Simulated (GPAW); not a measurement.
# Near-edge structure at the V K edge of BaVO3 (Pm-3m), part 2 of 2

Aim: the near-edge shape at the V K edge of BaVO3 (Pm-3m), and what the core hole does to it.

GPAW 26.7.0; X-ray absorption from dipole matrix elements to empty bands, plane-wave PAW LDA+U.

So far. Step 5 (Spectrum with XCH, V atom 2): Main maxima below 30 eV (height): 4.1 eV (0.37), 15.9 eV (2.76), 19.7 eV (2.51) and 25.7 eV (2.25). A K edge sees empty p states. The first eV above the zero hold little dipole weight, as the lowest empty bands are of d character; the main edge, of 4p character, rises through 0.6 near 12 eV above the zero. Step 6 (Spectrum with HCH, V atom 2): The iterations didn't settle within their limit, so this step gives no result.

## (8) Spectrum with XCH, V atom 2

A smaller cell brings the holes closer; here they are 4.0 Å apart.

Changed against the first core-hole run: supercell atoms from 20 to 5; the field's mesh follows (3×3×3 to 4×4×4).

Input file xas.py:

```python
import numpy as np
from ase import Atoms
from ase.parallel import parprint, paropen
from gpaw import GPAW, PW, FermiDirac, Mixer, MixerDif, setup_paths
from gpaw.test import gen
setup_paths.insert(0, '.')
gen('V', name='fch1s', xcname='LDA', corehole=(1, 0, 1), write_xml=True)
from gpaw.mpi import world
world.barrier()

atoms = Atoms('BaVO3',
    cell=[[3.982485, 0, 0],
     [0, 3.982485, 0],
     [0, 0, 3.982485]],
    scaled_positions=[[0, 0, 0],
     [0.5, 0.5, 0.5],
     [0.5, 0.5, 0],
     [0, 0.5, 0.5],
     [0.5, 0, 0.5]],
    magmoms=[0.0, 2.0, 0.0, 0.0, 0.0],
    pbc=True)
atoms.calc = calc = GPAW(legacy_gpaw=True, mode=PW(500), xc='LDA', setups={'V': ':d,4', 1: 'fch1s:d,4'},
    kpts={'size': (4, 4, 4), 'gamma': True}, occupations=FermiDirac(0.1),
    charge=-1, mixer=MixerDif(0.05, 8, 50), maxiter=150,
    convergence={'density': 0.0001}, txt='scf.txt')
energy = atoms.get_potential_energy() + calc.get_reference_energy()
ef = calc.get_fermi_level()
out = dict(energy=energy, fermi=ef, forces=atoms.get_forces().tolist(), magmoms=atoms.get_magnetic_moments().tolist())
parprint(f'all-electron energy {energy:.4f} eV, Fermi level {ef:.4f} eV')
ev = np.array([[calc.get_eigenvalues(k, s) for k in range(len(calc.get_ibz_k_points()))] for s in range(calc.get_number_of_spins())])
out['homo'], out['lumo'], out['counts'] = ev[ev < ef].max(), ev[ev > ef].min(), sorted(set((ev < ef).sum((0, 2)).tolist()))
out['filled'] = (ev[:, 0] < ef).sum(1).tolist()

from ase.units import Ha
from gpaw.xas import dipole_matrix_elements
nb = int(calc.get_number_of_electrons() / 2) + 46
top, nb = nb, nb + 8 + nb // 12
nscf = calc.fixed_density(kpts={'size': (4, 4, 4), 'gamma': True}, nbands=nb,
    convergence={'bands': top, 'eigenstates': 1e-5}, maxiter=60, txt='nscf.txt')
cell = atoms.cell.array
ops = [cell.T @ U.T @ np.linalg.inv(cell.T) for U in nscf.wfs.kd.symmetry.op_scc]
E = np.arange(-6, 34, 0.1)
fwhm = np.interp(E, [4, 25], [1.01, 3.5])
Y, X, zero, highest = 0, 0, 1e9, 1e9
for spin in range(nscf.get_number_of_spins()):
    wfs = nscf.wfs
    A = dipole_matrix_elements(wfs.setups[1])
    eps = np.zeros((wfs.kd.nibzkpts, nb))
    d = np.zeros((3, A.shape[1], wfs.kd.nibzkpts, nb), complex)
    for kpt in wfs.kpt_u:
        if kpt.s == spin and 1 in kpt.P_ani:
            eps[kpt.k] = kpt.eps_n * Ha
            d[:, :, kpt.k] = (kpt.weight * wfs.nspins / 2) ** 0.5 * np.inner(A, kpt.P_ani[1])
    world.sum(eps)
    world.sum(d)
    T = np.einsum('amkn,bmkn->abkn', d, d.conj()).real
    T = sum(np.einsum('ai,ijkn,bj->abkn', R, T, R) for R in ops) / len(ops)
    empty = eps > ef
    zero, highest = min(zero, eps[empty].min()), min(highest, eps[:, top - 1].min())
    lines = [(eps, T, empty)] if spin == 0 else lines + [(eps, T, empty)]
for eps, T, empty in lines:
    f = np.einsum('aakn->akn', T).reshape(3, -1)
    x = eps.ravel() - zero
    w = np.interp(x, E, fwhm) / 2.35482
    g = np.exp(-0.5 * ((E[:, None] - x) / w) ** 2) / (w * (2 * np.pi) ** 0.5)
    Y = Y + (f * empty.ravel()) @ g.T
    X = X + (f * ~empty.ravel()) @ g.T
out.update(E=E.round(2).tolist(), xas=Y.tolist(), xes=X.tolist(), zero=zero, valid=highest - zero, nk=len(eps), nb=nb)
for i in range(0, len(E), 10):
    parprint(f'{E[i]:7.2f}', *(f'{v:10.3e}' for v in Y[:, i]))
import json
with paropen('out.json', 'w') as f:
    json.dump(out, f)
```

Started as:

```console
$ OMP_NUM_THREADS=1 mpirun -n 4 gpaw python xas.py
```

The job ended after 24 s (4 MPI ranks of Arm Neoverse V2, shared host; peak memory 0.22 GiB).

These settings depart from the first run's and aren't meant as converged.

Against the first run the r.m.s. difference is 4 %. The highest intensity below 24 eV goes from 15.9 eV (2.76) to 15.2 eV (2.79).

```
E (eV)  first run  this run
  -2.0       0.00      0.00
  -0.5       0.00      0.00
   1.0       0.00      0.00
   2.5       0.16      0.06
   4.0       0.37      0.29
   5.5       0.15      0.21
   7.0       0.14      0.11
   8.5       0.18      0.23
  10.0       0.14      0.13
  11.5       0.34      0.37
  13.0       1.66      1.57
  14.5       2.48      2.60
  16.0       2.76      2.63
  17.5       2.18      2.30
  19.0       2.38      2.41
  20.5       2.36      2.30
  22.0       1.87      1.87
  23.5       1.99      1.99
  25.0       2.22      2.20
  26.5       2.22      2.15
  28.0       2.04      2.09
  29.5       1.68      1.73
  31.0       1.40      1.34
```

## (9) With and without the hole

Both curves are counted from their own zero, so only the shift of weight within the empty states shows.

```
E (eV)  no hole   XCH
  -2.0     0.00  0.00
  -1.0     0.00  0.00
   0.0     0.01  0.00
   1.0     0.00  0.00
   2.0     0.05  0.07
   3.0     0.23  0.24
   4.0     0.41  0.37
   5.0     0.20  0.24
   6.0     0.11  0.10
   7.0     0.23  0.14
   8.0     0.12  0.19
   9.0     0.11  0.16
  10.0     0.15  0.14
  11.0     0.58  0.22
  12.0     1.40  0.63
  13.0     2.05  1.66
  14.0     2.44  2.35
  15.0     2.24  2.60
  16.0     2.05  2.76
  17.0     2.06  2.39
  18.0     2.22  2.11
  19.0     2.28  2.38
  20.0     2.07  2.49
  21.0     1.80  2.16
  22.0     1.80  1.87
  23.0     2.03  1.90
  24.0     2.15  2.09
  25.0     2.13  2.22
  26.0     2.10  2.25
  27.0     2.08  2.18
  28.0     1.94  2.04
  29.0     1.63  1.82
  30.0     1.39  1.56
  31.0     1.37  1.40
  32.0     1.46  1.38
```

With each curve scaled to its own mean, the area from −2 to 6 eV with the hole is 1.0 against 1.0, and the centre of weight from −1 to 20 eV moves by +0.3 eV (first and strongest maxima below 20 eV: 4.1 eV (0.41), 7.0 eV (0.23), 14.1 eV (2.44) and 18.7 eV (2.29) without the hole, 4.1 eV (0.37), 15.9 eV (2.76) and 19.7 eV (2.51) with it); the shape changes all the same, by 17 % r.m.s.

## (10) What came out

```json
{
  "absorber and edge": "V K, atom 2 of the ground-state input (counted from 1)",
  "surroundings": "6 O at 1.99 Å (octahedral, site symmetry m-3m)",
  "highest intensity below 24 eV": "15.9 eV above the zero, height 2.76"
}
```

What this shows: The V K edge of atom 2, with 6 O at 1.99 Å (octahedral, site symmetry m-3m), has its highest intensity of the first 24 eV at 15.9 eV above the zero, 2.8 times the mean level of the first 20 eV (Gaussian full width 1.01 eV up to 4 eV, rising linearly to 3.5 eV at 25 eV). With each curve scaled to its own mean, the area from −2 to 6 eV with the hole is 1.0 against 1.0, and the centre of weight from −1 to 20 eV moves by +0.3 eV (first and strongest maxima below 20 eV: 4.1 eV (0.41), 7.0 eV (0.23), 14.1 eV (2.44) and 18.7 eV (2.29) without the hole, 4.1 eV (0.37), 15.9 eV (2.76) and 19.7 eV (2.51) with it); the shape changes all the same, by 17 % r.m.s. A cell with holes 4.0 Å apart changes the curve by 4 % r.m.s. (4 % after the best shift). The strongest dipole feature below the main edge lies at 4.1 eV (height 0.37); the site has an inversion centre, so it comes from p states mixed with the neighbours' empty states, not from local p–d mixing. 1 further run of this session is left out of this account as redundant. The hole lies in one spin channel, while the script sums the empty states of both and takes the lower zero; where the two channels are split, this blurs and shifts the curve. The unit cell's mesh shows no gap over 0.35 eV. That is right for a metallic compound; for a small-gap or correlated insulator it would be the fault of the functional or of the assumed magnetic order, and the hole would be screened too well. Quadrupole 1s→3d transitions, which feed the pre-edge, are not in the dipole spectrum. The spins start ferromagnetically in a simple order, which needn't be the measured one; gap and edge can depend on it. The mesh is coarse (0.37 Å⁻¹ between points), so small maxima may be mesh ripples. Lifetime broadening is put in by hand, and intensities beyond about 20 eV depend on it and on the partial waves. The structure is a computed Materials Project entry and may be a hypothetical form.

[Logs are printed without paths, hosts, clocks, repeated set-up lines and the standing remarks that a program may print on its own settings, such as how far it seeks lower states.]

[Hosts, paths, dates, database ids (printed as entryN), source tags and the programs' standing remarks are cut or masked in the printed files.]

[Lists of maxima count a maximum above −3 eV only where it reaches 4 % of the highest in the window and stands out from its surroundings by 2 % of it (1.5 % where it reaches 55 %); shoulders and weaker maxima are passed over, and of the rest the first, up to two pre-edge ones and the few strongest are named.]
